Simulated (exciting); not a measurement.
# Core excitons at the Mg K edge of MgSe, part 3 of 3

Aim: the Mg K absorption edge of MgSe with the electron–hole interaction treated explicitly, and what each term of the kernel does.

exciting sodium; X-ray absorption, core-level Bethe-Salpeter equation, exchange and statically screened direct term, Tamm-Dancoff, all-electron LAPW+lo LDA.

So far. Step 5 (Independent particles): Maxima (height): 4.7 eV (0.45), 7.5 eV (0.45), 11.9 eV (0.46), 16.7 eV (0.43) and 17.4 eV (0.43); 1 lower ones aren't listed. Against the singlet run the r.m.s. difference is 68 %. Moving the earlier curve by +3.9 eV leaves 40 %. The highest maximum lies at 11.9 eV (0.46), against 0.6 eV (1.00). Step 6 (Exchange alone): Maxima (height): 4.8 eV (0.45), 7.5 eV (0.45), 11.9 eV (0.46), 16.7 eV (0.43) and 17.4 eV (0.43); 1 lower ones aren't listed.

### 8. A changed run

In this try the input is made faulty on purpose, to show what that does.

File input.xml:

```
<input>
  <title>MgSe</title>
  <structure speciespath="." autormt="false" epslat="1.0e-5">
    <crystal>
      <basevect>7.9774168758 0.0000000000 0.0000000000</basevect>
      <basevect>-3.9887084380 6.9086456711 0.0000000000</basevect>
      <basevect>0.0000000000 0.0000000000 12.8817297652</basevect>
    </crystal>
    <species speciesfile="Se.xml" rmt="2.300">
      <atom coord="0.3333333333 0.6666666667 0.3766877600"/>
      <atom coord="0.6666666667 0.3333333333 0.8766877600"/>
    </species>
    <species speciesfile="Mg.xml" rmt="2.300">
      <atom coord="0.3333333333 0.6666666667 0.9983122400"/>
      <atom coord="0.6666666667 0.3333333333 0.4983122400"/>
    </species>
  </structure>
  <groundstate do="skip" xctype="LDA_PW" ngridk="4 4 2" rgkmax="7" gmaxvr="14" nempty="8" swidth="0.001" maxscl="100" epsengy="1e-5"/>
  <xs xstype="BSE" ngridk="3 3 1" ngridq="3 3 1" vkloff="0 0 0" rgkmax="7" nempty="40" gqmax="3" lmaxapwwf="5" lmaxemat="2" broad="0.01654" tevout="true">
    <energywindow intv="45.501 47.118" points="440"/>
    <screening screentype="full" nempty="67"/>
    <BSE xas="true" xasspecies="2" xasatom="1" xasedge="K" bsetype="singlet" nstlxas="1 36"/>
    <qpointset>
      <qpoint>0 0 0</qpoint>
    </qpointset>
    <plan>
      <doonly task="xsgeneigvec"/>
      <doonly task="writepmatxs"/>
      <doonly task="scrgeneigvec"/>
      <doonly task="scrwritepmat"/>
      <doonly task="screen"/>
      <doonly task="scrcoulint"/>
      <doonly task="exccoulint"/>
    </plan>
  </xs>
</input>
```

File input.xml for the last start (plan only):

```
  <plan>
    <doonly task="bse"/>
  </plan>
```

The run is started by

```bash
OMP_NUM_THREADS=1 mpirun -n 2 exciting
OMP_NUM_THREADS=2 exciting
```

Numbers of over 12 decimals in the logs are rounded to 6 here.

The log of the run:

```text
| EXCITING SODIUM started for task xsgeneigvec ( 301)                          =
One-shot GS runs for BSE calculations
One-shot GS runs for k+qmt/2 grids
Info(xsgeneigvec): Generating eigenvectors for Q-point      1
Info(xsgeneigvec): Generation of eigenvectors finished
| EXCITING SODIUM started for task writepmatxs ( 320)                          =
Info(writepmatxs): Momentum matrix elements finished
| EXCITING SODIUM started for task scrgeneigvec ( 401)                         =
One-shot GS runs for BSE calculations
One-shot GS runs for k+qmt/2 grids
[...]
Info(setup_bse_block): Setting up RR part of hamiltonian
Info(setup_bse_block): Singlet spin state
Info(bse): Diagonalizing RR Hamiltonian (TDA)
Info(bse): Invoking Lapack routine ZHEEVR
       648 eigen solutions found in the interval:
         i1=       1 i2=     648
Info(bse): Writing excition energies and oscillator strengths to text file.
Info(makespectrum_dist): Making spectrum using formula for coupling with time reversed AR basis.
Info(makespectrum_dist): Using formalism for vanishing momentum transfer.
Info(writederived): Writing quantities derived from the macroscopic dielectric function.
Info(bselauncher): Spectrum finished for iqmt=  1
Info(bselauncher): All done for BSE type singlet
```

The job ended after 5.5 min (2 MPI ranks of Arm Neoverse V1, shared host).

Wall time by task: xsgeneigvec 3.8 s, writepmatxs 4.4 s, scrgeneigvec 2.9 s, scrwritepmat 3.1 s, screen 33 s, scrcoulint 32 s, exccoulint 4.1 min, bse 1.1 s.

The input has a fault: a coarse mesh through the zone centre samples only symmetric points. In all it changes the k mesh from 4×4×2 to 3×3×1 and mesh offset from shifted to 0 0 0. Against the singlet run the r.m.s. difference is 38 %. The highest maximum lies at 3.2 eV (1.26), against 0.6 eV (1.00). The first bright state moves from 0.48 to 0.79 eV. The lowest bare transition of this run lies at 0.00 eV, against 1.04. A coarse mesh samples few band energies, and it inflates the long-range part of the attraction. Symmetric points repeat the same band energies.

| E (eV) | first run | this run |
| --- | --- | --- |
| -3.0 | 0.03 | 0.03 |
| -2.0 | 0.05 | 0.04 |
| -1.0 | 0.10 | 0.08 |
| 0.0 | 0.40 | 0.27 |
| 1.0 | 0.77 | 0.85 |
| 2.0 | 0.64 | 0.50 |
| 3.0 | 0.65 | 1.04 |
| 4.0 | 0.45 | 0.48 |
| 5.0 | 0.38 | 0.43 |
| 6.0 | 0.40 | 0.38 |
| 7.0 | 0.32 | 0.30 |
| 8.0 | 0.31 | 0.18 |
| 9.0 | 0.34 | 0.14 |
| 10.0 | 0.37 | 0.28 |
| 11.0 | 0.29 | 0.52 |
| 12.0 | 0.20 | 0.27 |
| 13.0 | 0.23 | 0.21 |
| 14.0 | 0.23 | 0.16 |
| 15.0 | 0.25 | 0.12 |
| 16.0 | 0.26 | 0.11 |
| 17.0 | 0.21 | 0.16 |
| 18.0 | 0.19 | 0.20 |

### 9. The levels of theory side by side

| level | curve passes 0.15 (eV) | highest maximum (eV) | its height |
| --- | --- | --- | --- |
| IP | 1.7 | 11.9 | 0.46 |
| RPA | 1.7 | 11.9 | 0.46 |
| singlet | -0.6 | 0.6 | 1.00 |

| E (eV) | IP | RPA | singlet |
| --- | --- | --- | --- |
| -3.0 | 0.01 | 0.01 | 0.03 |
| -2.0 | 0.01 | 0.01 | 0.05 |
| -1.0 | 0.02 | 0.02 | 0.10 |
| 0.0 | 0.03 | 0.03 | 0.40 |
| 1.0 | 0.07 | 0.07 | 0.77 |
| 2.0 | 0.19 | 0.19 | 0.64 |
| 3.0 | 0.23 | 0.23 | 0.65 |
| 4.0 | 0.35 | 0.35 | 0.45 |
| 5.0 | 0.44 | 0.44 | 0.38 |
| 6.0 | 0.37 | 0.37 | 0.40 |
| 7.0 | 0.43 | 0.42 | 0.32 |
| 8.0 | 0.37 | 0.37 | 0.31 |
| 9.0 | 0.34 | 0.34 | 0.34 |
| 10.0 | 0.34 | 0.34 | 0.37 |
| 11.0 | 0.43 | 0.43 | 0.29 |
| 12.0 | 0.46 | 0.46 | 0.20 |
| 13.0 | 0.32 | 0.32 | 0.23 |
| 14.0 | 0.32 | 0.32 | 0.23 |
| 15.0 | 0.33 | 0.33 | 0.25 |
| 16.0 | 0.36 | 0.36 | 0.26 |
| 17.0 | 0.42 | 0.42 | 0.21 |
| 18.0 | 0.36 | 0.36 | 0.19 |

### 10. Results

```json
{"absorber and edge": "Mg K, atom 3", "surroundings": "4 Se at 2.57 Å (tetrahedral, site symmetry 3m)", "first bright state": "0.48 eV from the Kohn–Sham onset, on this mesh", "highest maximum": "0.6 eV", "cost of the BSE run": "22 min on 2 MPI ranks of Arm Neoverse V1, shared host; the last task ran on as many threads"}
```

**Reading.** Is a core exciton bound? Undecided on this mesh: the first bright state (over 5 % of the brightest) lies at 0.48 eV from the Kohn–Sham onset and at -0.56 eV from the lowest bare transition of its own mesh; weaker or dark states reach down to -0.57 eV. Exchange alone changes the independent-particle spectrum by 0.3 % r.m.s. A mesh of 32 points doesn't converge binding energies, and fine structure above the first lines is partly noise of the mesh. Exchange and the short-range direct term aren't converged in the kernel cutoff. The zero comes from the unshifted 4×4×2 ground-state mesh; it is exact only where the band minimum lies on that mesh. The Kohn–Sham onset, 1250 eV, is no photon energy (tabulated edge of the element: 1303 eV): the scale needs a rigid shift. No quasiparticle correction widens the gap or stretches the bands. Vibrations and energy-dependent lifetimes are left out. The structure is a Materials Project entry, computed there, and may be a hypothetical form.

[Banner, clock and machine lines of the logs are left out without a mark of their own.]

[Logs are printed without paths, hosts, clocks, repeated set-up lines and the standing remarks that a program may print on its own settings, such as how far it seeks lower states.]

[Hosts, paths, dates, database ids (printed as entryN), source tags and the programs' standing remarks are cut or masked in the printed files.]
